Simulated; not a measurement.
**Cs2SnI6 (Fm-3m): a many-body input that goes wrong, and its mend**

Aim: the G0W0 gap of Cs2SnI6 (Fm-3m). The first input has a fault.

Program: an electronic-structure code. Level of theory: G0W0 on PBE, plane waves, PAW. Results are calculated unless marked as measured.

## 1. The structure

It takes space group Fm-3m (No. 225, cubic). Conventional cell: a = 11.628 Å, b = 11.628 Å, c = 11.628 Å, α = 90.00°, β = 90.00°, γ = 90.00°. Nearest to Cs lie 12 I at 4.11 Å. Nearest to Sn lie 6 I at 2.85 Å. I has 1 Sn at 2.85 Å and 4 Cs at 4.11 Å nearest. Farther neighbours and most contacts between anions are not listed.

Coordinates:

```cif
data_structure
_symmetry_space_group_name_H-M 'P 1'
_symmetry_Int_Tables_number 1
_cell_length_a 8.2220
_cell_length_b 8.2220
_cell_length_c 8.2220
_cell_angle_alpha 60.000
_cell_angle_beta 60.000
_cell_angle_gamma 60.000
_cell_volume 393.02
loop_
_atom_site_label
_atom_site_type_symbol
_atom_site_fract_x
_atom_site_fract_y
_atom_site_fract_z
_atom_site_occupancy
Cs1 Cs 0.25000 0.25000 0.25000 1
Cs2 Cs 0.75000 0.75000 0.75000 1
Sn3 Sn 0.00000 0.00000 0.00000 1
I4 I 0.75464 0.24536 0.24536 1
I5 I 0.24536 0.75464 0.24536 1
I6 I 0.24536 0.75464 0.75464 1
I7 I 0.75464 0.24536 0.75464 1
I8 I 0.24536 0.24536 0.75464 1
I9 I 0.75464 0.75464 0.24536 1
```

The cell and positions come from the Crystallography Open Database and are kept as given unless a step says otherwise. Spin-orbit coupling is left out unless a step names it. The default PAW set here is soft_2. Its files were made with PBE.

## 2. First try

input.yaml

```yaml
crystal:
  lattice:
    - [0.0, 5.8138, 5.8138]
    - [5.8138, 0.0, 5.8138]
    - [5.8138, 5.8138, 0.0]
  atoms:
    - { symbol: Cs, position: [0.25, 0.25, 0.25] }
    - { symbol: Cs, position: [0.75, 0.75, 0.75] }
    - { symbol: Sn, position: [0.0, 0.0, 0.0] }
    - { symbol: I, position: [0.75464, 0.24536, 0.24536] }
    - { symbol: I, position: [0.24536, 0.75464, 0.24536] }
    - { symbol: I, position: [0.24536, 0.75464, 0.75464] }
    - { symbol: I, position: [0.75464, 0.24536, 0.75464] }
    - { symbol: I, position: [0.24536, 0.24536, 0.75464] }
    - { symbol: I, position: [0.75464, 0.75464, 0.24536] }
kpoints:
  mp_grid: { grid: [1, 1, 1] }
hamiltonian:
  xc: pbe
scf:
  occupations: { method: fixed }
gw:
  n_empty_bands: 638
  ecut_chi: 80
  qp_bands: [v3, c3]
  qp_kpoints: band_edges
  screening: { model: contour_deformation }
```

The run is started by

```sh
$ dft run input.yaml --threads 3 --pin off --max-ram 92160MiB --backend cuda --events-out ev --progress --plain --runs-dir out --devices 1 --max-vram 13GiB
```

Numbers of over 12 decimals in the logs are rounded to 6 here.

Log:

```text
GPUs: using 1 of 1 available (devices: 1).
Engine: dft, x86_64-unknown-linux-gnu
Pseudopotentials: kind: paw
Pseudopotential: Cs, paw, valence charge 9, recommended cutoff 420 eV (normal), Cs.paw
Pseudopotential: Sn, paw, valence charge 14, recommended cutoff 420 eV (normal), Sn.paw
Pseudopotential: I, paw, valence charge 17, recommended cutoff 420 eV (normal), I.paw
Functional definition: PBE
  parameter kappa = 0.804
  parameter beta = 0.066725
  exchange = pbe_x(kappa = kappa, mu = beta*pi^2/3)
  correlation = pbe_c(beta = beta)
device memory: the entry about to start is reckoned to put 2.1 GiB on a device that reports 40.6 GiB free (of which the cap on the GPU budget leaves the run 13.0 GiB)
GPU FFT provider: cuFFT
GPU libraries: cuBLAS 13.8.2, cuFFT 12.4.0, cuSOLVER 12.3.4
Crystal: 9 atoms, lattice volume = 393.016 Å³
Basis set: ecut = 420 eV, 7727 PW (Γ)
Bands: 81, of which v1, the nominal top of the filled ones, is band 67 counted from 1 (66 counted from 0)
Symmetry: 48 space group operations
Space group: Fm-3m (ITA 225), of the structure as read, at distance tolerance 7.3e-5 Å
k-points: 1
Non-local potential: Cs, projectors of the file, l = 0: 3, l = 1: 2, l = 2: 2, l = 3: 2
Non-local potential: Sn, projectors of the file, l = 0: 2, l = 1: 2, l = 2: 2, l = 3: 2
Non-local potential: I, projectors of the file, l = 0: 2, l = 1: 2, l = 2: 2, l = 3: 2
PAW form: soft (Blöchl's): semilocal exchange-correlation on the pseudo side does not see the compensation charge
PAW one-centre angular grid: Cs, 194 points (default); XC on 64 Gauss nodes
PAW one-centre angular grid: Sn, 590 points (default); XC on 64 Gauss nodes
PAW one-centre angular grid: I, 590 points (default); XC on 64 Gauss nodes
Initial density: superposition of atomic densities (neutral atoms: chi_scale 0, normalization atom), corrected by the library's trained network
Initial wavefunctions: pseudopotential atomic-orbital guess
GPU buffer pool allocated for 216000 grid points (all kernels)
GPU transforms: local potential and band sums: pruned to the plane-wave sphere, on 54×54×54
Functional: x = pbe(κ = 0.804, μ = 0.219515), c = pbe(β = 0.066725)
SCF iter   1: F=—  HF=-62445.446754 eV  |F-HF|=—  |Δ(HF+E_count)|=         —  Δρ=7.56e-3  dr2=5.17e-1  ethr=1.77e-3  ⟨swp⟩=6.0  Hψ=281  notcnv=0  defer=9
preconditioner: auto → Resta (q_TF=auto, 2.280 Å⁻¹)  ε∞=3.5  [insulator: Δε(μ)=0.173 eV  Ē_g=9.236 eV  n_scr=64 (ndim 8)  ℏωp=14.5 eV  f_vac=0.063  ε∞_Penn≈3.5]
SCF iter   2: F=—  HF=-62445.332938 eV  |F-HF|=—  |Δ(HF+E_count)|=   1.14e-1  Δρ=4.23e-3  dr2=1.72e-1  ethr=3.86e-4  ⟨swp⟩=2.0  Hψ=98  notcnv=0  defer=11
SCF iter   3: F=—  HF=-62445.303223 eV  |F-HF|=—  |Δ(HF+E_count)|=   2.97e-2  Δρ=1.42e-3  dr2=1.03e-2  ethr=1.28e-4  ⟨swp⟩=3.0  Hψ=106  notcnv=0  defer=10
SCF iter   4: F=—  HF=-62445.305278 eV  |F-HF|=—  |Δ(HF+E_count)|=   2.06e-3  Δρ=5.37e-4  dr2=1.21e-3  ethr=7.65e-6  ⟨swp⟩=3.0  Hψ=173  notcnv=0  defer=10
SCF iter   5: F=—  HF=-62445.306529 eV  |F-HF|=—  |Δ(HF+E_count)|=   1.25e-3  Δρ=1.25e-4  dr2=5.05e-5  ethr=9.06e-7  ⟨swp⟩=2.0  Hψ=109  notcnv=0  defer=10
SCF iter   6: F=—  HF=-62445.306501 eV  |F-HF|=—  |Δ(HF+E_count)|=   2.79e-5  Δρ=3.79e-5  dr2=7.96e-6  ethr=3.77e-8  ⟨swp⟩=2.0  Hψ=149  notcnv=0  defer=10
SCF iter   7: F=—  HF=-62445.306498 eV  |F-HF|=—  |Δ(HF+E_count)|=   3.79e-6  Δρ=9.40e-6  dr2=8.46e-7  ethr=5.94e-9  ⟨swp⟩=2.0  Hψ=105  notcnv=0  defer=10
SCF iter   8: F=-62445.306497 eV  HF=-62445.306497 eV  |F-HF|=6.04e-10  |Δ(HF+E_count)|=   1.99e-7  Δρ=2.59e-6  dr2=2.89e-8  ethr=7.46e-11  ⟨swp⟩=17.0  Hψ=489  notcnv=0
SCF 1 converged in 8 iterations: F = -62445.306497 eV  dr2 = 2.89e-8
[...]
device memory: the entry about to start is reckoned to put 2.4 GiB on a device that reports 40.5 GiB free (of which the cap on the GPU budget leaves the run 13.0 GiB)
NSCF: frozen V_eff on 1 k-points
[...]
device memory: the entry about to start is reckoned to put 2.4 GiB on a device that reports 40.5 GiB free (of which the cap on the GPU budget leaves the run 13.0 GiB)
NSCF: frozen V_eff on 1 k-points
G₀W₀ screening: q 1/1
G₀W₀ self-energy: k 1/1
device memory: the entry about to start is reckoned to put 1.4 GiB on a device that reports 40.3 GiB free (of which the cap on the GPU budget leaves the run 13.0 GiB)
NSCF: frozen V_eff on 1 k-points
device memory: the entry about to start is reckoned to put 1.4 GiB on a device that reports 40.3 GiB free (of which the cap on the GPU budget leaves the run 13.0 GiB)
NSCF: frozen V_eff on 1 k-points
device memory: the entry about to start is reckoned to put 1.4 GiB on a device that reports 40.3 GiB free (of which the cap on the GPU budget leaves the run 13.0 GiB)
NSCF: frozen V_eff on 1 k-points
device memory: the entry about to start is reckoned to put 1.4 GiB on a device that reports 40.3 GiB free (of which the cap on the GPU budget leaves the run 13.0 GiB)
NSCF: frozen V_eff on 1 k-points
SCF converged after 8 iterations
Free energy (F): -62445.306497 eV
Harris-Foulkes:  -62445.306497 eV  (|F-HF|=6.04e-10)
Internal energy: -62445.306497 eV  (E = F + TS)
E sigma→0 (E₀):  -62445.306497 eV
Fermi energy:    4.987100 eV
--- Per-component energies (eV) ---
  E_band       = -2526.692694
  E_kinetic    = 1625.405722
  E_local      = -15454.842531  (includes V_loc(G=0)·N_el)
  E_nonlocal   = -508.016585
  E_hartree    = 7927.468504
  E_xc         = -1502.223324
  E_vxc        = -1124.458661  (∫ρ·V_xc dr)
  E_paw        = -43181.692435  (= ΣΔE_a)
  E_vpaw       = -2919.717057  (= ΣTr[D̂ρ^β])
  E_aug_tail   = -0.000127  (compensation charges beyond the density's cutoff)
  E_ewald      = -11351.405722
  E_smearing   = -0.000000  (= −TS)
  E_closure    = -0.000000  (closes the sum)
  Σ components = -62445.306497   (vs F -62445.306497, Δ=0.00e0)
--- Band table (eV) ---
  k-point 0: bands = [... 63 lower, 4.4925, 4.9871, 4.9871, 4.9871, 5.0316, 8.9206, 8.9206, 8.9206, ... 10 higher]
--- G₀W₀: contour deformation, 9 samples at zero and on the imaginary axis and 1 off it, 1 q-point, 638 empty bands' worth ---
  eigenvalues of the whole cell's RPA ε∞ on this k-mesh (on a slab, of 1 + 4πα/V) = 62.5029, 62.5029, 62.5029; static W/v taken at q = 0 is 0.015999
  gw.qp_kpoints: band_edges: 1 of 1 stored k-point solved, in 1 pass; an edge of the gap read off the rows below is read off those points alone
  `?` marks the rows in doubt; gw_qp.tsv's column doubts and the gw_qp event give each row's grounds
    ik  band        ε_KS         Σx   Σc(E_QP)       V_xc       Z   E_QP_lin       E_QP  E_QP is
     0    65      4.9871   -18.4048     3.1078   -14.8408  0.5919     4.5432     4.5310  root ?
     0    66      4.9871   -18.4048     3.1078   -14.8408  0.5919     4.5432     4.5310  root ?
     0    67      4.9871   -18.4048     3.1078   -14.8408  0.5919     4.5432     4.5310  root ?
     0    68      5.0316    -9.2904    -3.7736   -13.1558  0.5007     5.1078     5.1234  root ?
     0    69      8.9206    -7.1217    -4.5851   -11.8154  0.6884     9.0301     9.0291  root
     0    70      8.9206    -7.1217    -4.5851   -11.8154  0.6884     9.0301     9.0291  root
```

Run time: 9.9 s. Hardware: 1 × NVIDIA H100 80GB HBM3 (shared by 6 runs) with 3 threads of AMD EPYC 7R13 (Zen 3), shared host; peak memory 1.4 GiB; 9.2 s of CPU time.

**What went wrong?**

The run ended normally, though the input holds a fault or crude settings.

The fault: G0W0 on a mesh far too coarse. So few points can't sample the density or the screening, and the band edges may lie elsewhere in the zone.

It printed a gap of 0.59 eV, which is an artefact of the settings.

## 3. A better input

G0W0 replaces the xc potential by the self-energy, built once from these orbitals. Only a window of levels is corrected, while the sums run over the empty bands that the input names.

Edit input.yaml of step 2 so:

```diff
@@ -16,3 +16,3 @@
 kpoints:
-  mp_grid: { grid: [1, 1, 1] }
+  mp_grid: { grid: [2, 2, 2] }
 hamiltonian:
@@ -22,4 +22,4 @@
 gw:
-  n_empty_bands: 638
-  ecut_chi: 80
+  n_empty_bands: 478
+  ecut_chi: 66
   qp_bands: [v3, c3]
```

Log:

```text
GPUs: using 1 of 1 available (devices: 1).
[...]
GPU FFT provider: cuFFT
GPU libraries: cuBLAS 13.8.2, cuFFT 12.4.0, cuSOLVER 12.3.4
Crystal: 9 atoms, lattice volume = 393.016 Å³
Basis set: ecut = 420 eV, 7727 PW (Γ)
Bands: 81, of which v1, the nominal top of the filled ones, is band 67 counted from 1 (66 counted from 0)
[... 1 set-up line as in the run before ...]
[...]
k-points: 3 of 8
[...]
GPU buffer pool allocated for 216000 grid points (all kernels)
[...]
SCF iter   1: F=—  HF=-62451.184720 eV  |F-HF|=—  |Δ(HF+E_count)|=         —  Δρ=1.01e-3  dr2=6.95e-3  ethr=1.77e-3  ⟨swp⟩=6.0  Hψ=830  notcnv=0  defer=32
[...]
SCF iter   7: F=-62451.183874 eV  HF=-62451.183874 eV  |F-HF|=1.14e-8  |Δ(HF+E_count)|=   6.54e-7  Δρ=4.15e-6  dr2=7.59e-8  ethr=7.46e-11  ⟨swp⟩=16.0  Hψ=1631  notcnv=0
SCF 1 converged in 7 iterations: F = -62451.183874 eV  dr2 = 7.59e-8
[...]
0    65      4.6906   -17.8746     2.5005   -14.8734  0.6684     4.1264     4.1900  root
     0    66      4.6906   -17.8746     2.5005   -14.8734  0.6684     4.1264     4.1900  root
     0    67      4.6906   -17.8746     2.5005   -14.8734  0.6684     4.1264     4.1900  root
     0    68      4.8331   -10.3356    -2.6701   -13.3544  0.6798     5.2032     5.1818  root
     0    69      8.7208    -7.6863    -3.8335   -11.9487  0.6895     9.1909     9.1496  root
     0    70      8.7208    -7.6863    -3.8335   -11.9487  0.6895     9.1909     9.1496  root
     1    65      4.3105   -17.4820     2.6125   -14.3359  0.6677     3.6947     3.7769  root
     1    66      4.4010   -17.6051     2.3675   -14.7741  0.6656     3.8857     3.9375  root
[...]
2    67      4.6622   -17.7846     2.4921   -14.7907  0.6683     4.0962     4.1604  root
     2    68      6.1632   -11.6869    -3.0140   -15.1930  0.6783     6.7143     6.6554  root
     2    69      9.2347    -8.1777    -4.0507   -12.7020  0.6771     9.7631     9.7082  root
     2    70      9.2347    -8.1777    -4.0507   -12.7020  0.6771     9.7631     9.7082  root
[key lines of the parts left out:]
SCF converged after 7 iterations
Free energy (F): -62451.183874 eV
Fermi energy:    4.690646 eV
```

Wall time 12 s (1 × NVIDIA H100 80GB HBM3 (shared by 6 runs) with 3 threads); peak memory 1.7 GiB.

This step gave:

```
bands summed                                 : 545
RPA ε∞ on this mesh (eigenvalues)            : 11.54, 11.54, 11.54
plane waves in the screening matrix          : 531
q-points in the mesh                         : 8
G0W0 gap on the mesh                         : 0.9918 eV
k of the valence top                         : 0, 0, 0
k of the conduction bottom                   : 0, 0, 0
starting gap on the mesh                     : 0.1424 eV
Z at the valence top                         : 0.6684
Z at the conduction bottom                   : 0.6798
least direct G0W0 gap on the computed points : 0.9918 eV
```

The gap on the mesh goes from 0.14 eV to 0.99 eV, a correction of +0.85 eV. Between the two edge states, bare exchange in place of the xc potential would open the gap by 6.02 eV, and correlation takes back 5.17 eV.

## 4. Results

```
first try  : converged after 9.9 s
better run : G0W0 gap on the mesh 0.99 eV (2×2×2 mesh, 478 empty bands, screening to 66 eV)
```

What this shows: The second run differs in: mesh, empty bands and screening cutoff (eV). Bands and cutoff are finite, so the gap is not at the basis limit. The miss can reach some tenths of an eV and take either sign; the mesh is an error of its own. The 2×2×2 mesh is coarse for this cell (its supercell is 16 Å along the shortest edge). The RPA ε∞ on it, from the PBE start, is 11.54; such meshes misread the long-range screening, most where the gap is narrow. The many-body steps are scalar-relativistic: spin-orbit coupling is not in them.

[Paths, hosts, dates, memory and timing lines, banners, echoed tables and standing remarks are left out of the program output.]

[Logs are printed without paths, hosts, clocks, repeated set-up lines and the standing remarks that a program may print on its own settings, such as how far it seeks lower states.]

[Runs of the session that timed out or met a known fault of the program may be left out.]

[Cells called generated may have been cut or substituted from an entry of the Crystallography Open Database or the Materials Project.]

[Hosts, paths, dates, database ids (printed as entryN), source tags and the programs' standing remarks are cut or masked in the printed files.]
